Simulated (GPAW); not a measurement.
# Electronic dielectric constant of corundum Al₂O₃ from Penn's one-gap model

## Problem

Corundum, the crystal known as sapphire when used for windows and substrates, is transparent from the near infrared into the ultraviolet. Well above the lattice vibrations and well below the absorption edge, its refractive index is the square root of the electronic dielectric constant. A designer who knows only the crystal's density and the main peak of its absorption spectrum might hope to get this constant from Penn's model, which replaces all interband transitions by one average gap.

The field lies in the $xy$ plane, perpendicular to the threefold axis. The cell was measured by diffraction, and its structure was taken from the Crystallography Open Database. The spectrum $\varepsilon_2$ and the reference constant $\varepsilon_\infty$ were computed from the same PBE band structure.

| quantity | symbol | value | unit | origin |
| --- | --- | --- | --- | --- |
| volume of the cell | $V$ | 85.02 | Å³ | from the cell |
| valence electrons in the cell: 4 Al × 3 + 6 O × 6 | $N$ | 48 | – | counted from the periodic table |
| origin of the cell | $\text{cell}$ | measured (diffraction) | – | structure |
| k-point mesh of the calculation | $\mathbf{k}$ | 6×6×6 | – | setting of the run |
| Lorentzian broadening of the spectrum | $\eta$ | 0.1 | eV | setting of the run |
| photon energy of the highest peak of ε₂ (field in the xy plane) | $E_2$ | 11.23 | eV | computed [1] |
| least direct gap | $E_{g}^{dir}$ | 6.168 | eV | computed [2] |
| electronic dielectric constant, sum over all computed transitions (field in the xy plane) | $\varepsilon_\infty$ | 3.182 | – | computed [1] |

[1] Computed: GPAW 26.7.0, DFT, PBE, plane-wave PAW (GPAW data sets), scalar-relativistic, linear-response TDDFT, optical limit.

[2] Computed: GPAW 26.7.0, DFT, PBE, plane-wave PAW (GPAW data sets), scalar-relativistic, ground state.

Constants: $\hbar^2/2m_0$ = 3.81 eV Å²; $e^2/4\pi\varepsilon_0$ = 14.4 eV Å.

(a) Show how two sum rules lead to a one-gap formula, and state what kind of average the gap is.

(b) Find the plasma energy and the Fermi energy of the valence electrons.

(c) Estimate the dielectric constant with the gap placed at the highest peak of $\varepsilon_2$, without and with Penn's correction.

(d) Find the average gap that reproduces the computed $\varepsilon_\infty$, first with one oscillator and then with Penn's correction.

(e) Decide whether the oxygen 2s electrons can account for the error of the estimate.

## Solution

### Two sum rules and one gap

The Kramers-Kronig relation at zero frequency and the f-sum rule for all valence electrons are

$$\varepsilon_1(0)=1+\frac{2}{\pi}\int_0^\infty\frac{\varepsilon_2(\omega)}{\omega}\,d\omega,\qquad \int_0^\infty\omega\,\varepsilon_2(\omega)\,d\omega=\frac{\pi}{2}\,\omega_p^2 .$$

The first approximation puts all the strength at one energy $E_P=\hbar\omega_P$. The f-sum rule then fixes $\varepsilon_2=(\pi/2)(\omega_p^2/\omega_P)\,\delta(\omega-\omega_P)$, and the first relation gives

$$\varepsilon=1+\left(\frac{\hbar\omega_p}{E_P}\right)^2 .$$

For a real spectrum, dividing the second integral by the first shows what $E_P$ means:

$$E_P^2=\hbar^2\,\frac{\int\omega\,\varepsilon_2\,d\omega}{\int(\varepsilon_2/\omega)\,d\omega}.$$

It is the root-mean-square transition energy with weight $\varepsilon_2/\omega$. A long tail at high energy raises it without moving the peak.

The second approximation is Penn's band structure: nearly free electrons with one isotropic gap on a spherical zone boundary. Its correction factor, recalled here without derivation, multiplies the squared ratio:

$$\varepsilon=1+A\left(\frac{\hbar\omega_p}{E_P}\right)^2,\qquad A=1-x+\frac{x^2}{3},\qquad x=\frac{E_P}{4E_F}.$$

### Plasma and Fermi energies

The cell holds 48 valence electrons, so their density is

$$n=\frac{N}{V}=\frac{48}{85.02\ \text{Å}^3}=0.5646\ \text{Å}^{-3}.$$

The plasma energy follows from

$$(\hbar\omega_p)^2=8\pi n\,\frac{e^2}{4\pi\varepsilon_0}\,\frac{\hbar^2}{2m_0}.$$

With $8\pi n=14.19\ \text{Å}^{-3}$,

$$\hbar\omega_p=\sqrt{14.19\ \text{Å}^{-3}\times14.4\ \text{eV Å}\times3.81\ \text{eV Å}^2}=27.90\ \text{eV}.$$

The lengths cancel under the root and leave eV². For free electrons of the same density,

$$k_F=(3\pi^2n)^{1/3}=(3\pi^2\times0.5646\ \text{Å}^{-3})^{1/3}=2.557\ \text{Å}^{-1},$$

$$E_F=\frac{\hbar^2k_F^2}{2m_0}=3.81\ \text{eV Å}^2\times(2.557\ \text{Å}^{-1})^2=24.91\ \text{eV}.$$

### The gap placed at the absorption peak

Setting $E_P=E_2=11.23$ eV gives, with one oscillator,

$$\varepsilon_{1\mathrm{osc}}=1+\left(\frac{27.90}{11.23}\right)^2=7.172 .$$

For Penn's correction,

$$x=\frac{11.23}{4\times24.91}=0.1127,\qquad A=1-0.1127+\frac{0.1127^2}{3}=0.8915,$$

$$\varepsilon_{\mathrm{Penn}}=1+0.8915\left(\frac{27.90}{11.23}\right)^2=6.503 .$$

### The gap required by the computed constant

Inverting the one-oscillator formula gives

$$E_P=\frac{\hbar\omega_p}{\sqrt{\varepsilon_\infty-1}}=\frac{27.90\ \text{eV}}{\sqrt{3.182-1}}=18.89\ \text{eV},$$

$$\frac{E_P}{E_g^{dir}}=\frac{18.89}{6.168}=3.06 .$$

With Penn's factor kept, the required gap is smaller by $\sqrt A$, and $A$ itself depends on the gap. Starting from 19 eV, $x\approx0.19$ and $A\approx0.82$, which lowers the gap to about 17 eV. Repeating the step from 17 eV again gives about 17 eV. This is the gap that Penn's full formula needs. Both values are fitted to $\varepsilon_\infty$ and do not predict it.

| step | symbol | value | unit |
| --- | --- | --- | --- |
| valence-electron density | $n$ | 0.5646 | 1/Å³ |
| free-electron plasma energy | $\hbar\omega_p$ | 27.90 | eV |
| Fermi wavenumber of the valence electrons | $k_F$ | 2.557 | 1/Å |
| free-electron Fermi energy | $E_F$ | 24.91 | eV |
| ratio of gap to four Fermi energies | $x$ | 0.1127 | – |
| Penn's correction factor | $A$ | 0.8915 | – |
| one-oscillator estimate | $\varepsilon_{1\mathrm{osc}}$ | 7.172 | – |
| Penn's estimate | $\varepsilon_{\mathrm{Penn}}$ | 6.503 | – |
| average gap that reproduces the computed dielectric constant with one oscillator | $E_P$ | 18.89 | eV |
| that average gap over the least direct gap | $E_P/E_g^{dir}$ | 3.06 | – |

| quantity | this estimate | held against | unit | estimate less reference |
| --- | --- | --- | --- | --- |
| dielectric constant by Penn's model, against the sum over all computed transitions (independent particles, no local fields) | 6.503 | 3.182 (a) | – | +3.32 (+104 %) |
| dielectric constant by Penn's model, against the RPA with local fields | 6.503 | 3.077 (a) | – | +3.43 (+111 %) |
| dielectric constant by Penn's model, against measurement (high-frequency dielectric constant, planar response) | 6.503 | 3.0 (b) | – | +3.50 (+117 %) |
| average gap against the position of the highest ε₂ peak | 18.89 | 11.23 (a) | eV | +7.66 (+68 %) |

(a) Full calculation, as in [1].

(b) Measured: "A Controllable and Highly Propagative Hybrid Surface Plasmon-Phonon Polariton in a CdZnO-based Two-Interface System" (2019, arXiv:1905.08660); infrared reflectance with oscillator fit; bare r-plane substrate; fit parameter from r-plane substrate reflectance at 45° p-polarization.

### Where the missing strength lies

Penn's estimate exceeds the sum over computed transitions by 3.32, about a factor of two. It would give a refractive index of about 2.6 instead of about 1.8, so it is of no use for optical design in this crystal.

The sampling of the spectrum is not to blame. The highest point of $\varepsilon_2$ may move by some tenths of an eV with the k mesh. Since $\varepsilon-1$ varies nearly as $E_2^{-2}$, this changes the estimate by only a few tenths.

The oxygen 2s electrons matter more. They number 12 of the 48, lie far below the upper valence bands and respond weakly at low frequency. If their full quarter of the strength is removed, $\varepsilon-1$ falls from about 5.5 to about three quarters of that with $A$ held fixed, which accounts for some 1.4 of the excess. This is an upper limit: transitions from 2s into the filled 2p bands are forbidden, and the sum rule hands their strength to the upper electrons. The 2s electrons therefore explain less than half of the error.

The sum rules then argue that most of the rest comes from the upper valence electrons themselves, whose transitions reach far above the peak. Even with only 36 electrons counted, the one-oscillator gap would be about 16 eV, still well above 11.23 eV. Penn's model works best where one strong peak carries most of the strength, as in many tetrahedral semiconductors. In this ionic oxide, the oxygen 2p electrons are excited into broad conduction bands, and the peak marks only the lower part of a wide spectrum.

The reference has a limit of its own. The run kept 53 bands, 24 of them filled, and transitions to higher bands would raise $\varepsilon_\infty$ and lower the fitted gap. Their effect is probably small beside the miss, because strength at high energy counts as $1/E^2$.

Local fields lower the computed constant by about 0.1, to 3.077. This lies within about 3 % of the measured 3.0, a fit parameter from infrared reflectance of an r-plane substrate. The closeness may owe something to cancellation: a self-energy correction would widen the gap and lower the constant, while electron-hole attraction would raise it.

Against the measurement, the PBE peak position is also in doubt, since PBE gaps in wide-gap oxides are commonly too small by 2 to 3 eV. Moving the peak up by that much would bring Penn's estimate down to between 4 and 5, still far too high.

Wall times in the study that this comes from, which may hold more runs than are used here (GPAW, PBE, Al2O3, 10 atoms, k-mesh 6×6×6, cutoff 450 eV), all on 1 thread of Arm Neoverse V2, shared host:

| run | local-field cutoff | wall time |
| --- | --- | --- |
| SCF | – | 54 s |
| states at fixed density | – | 2 min |
| dielectric function | 60 eV | 28 s |

Each time is that of one step. Some steps read the files of earlier runs, which need not all be listed here.
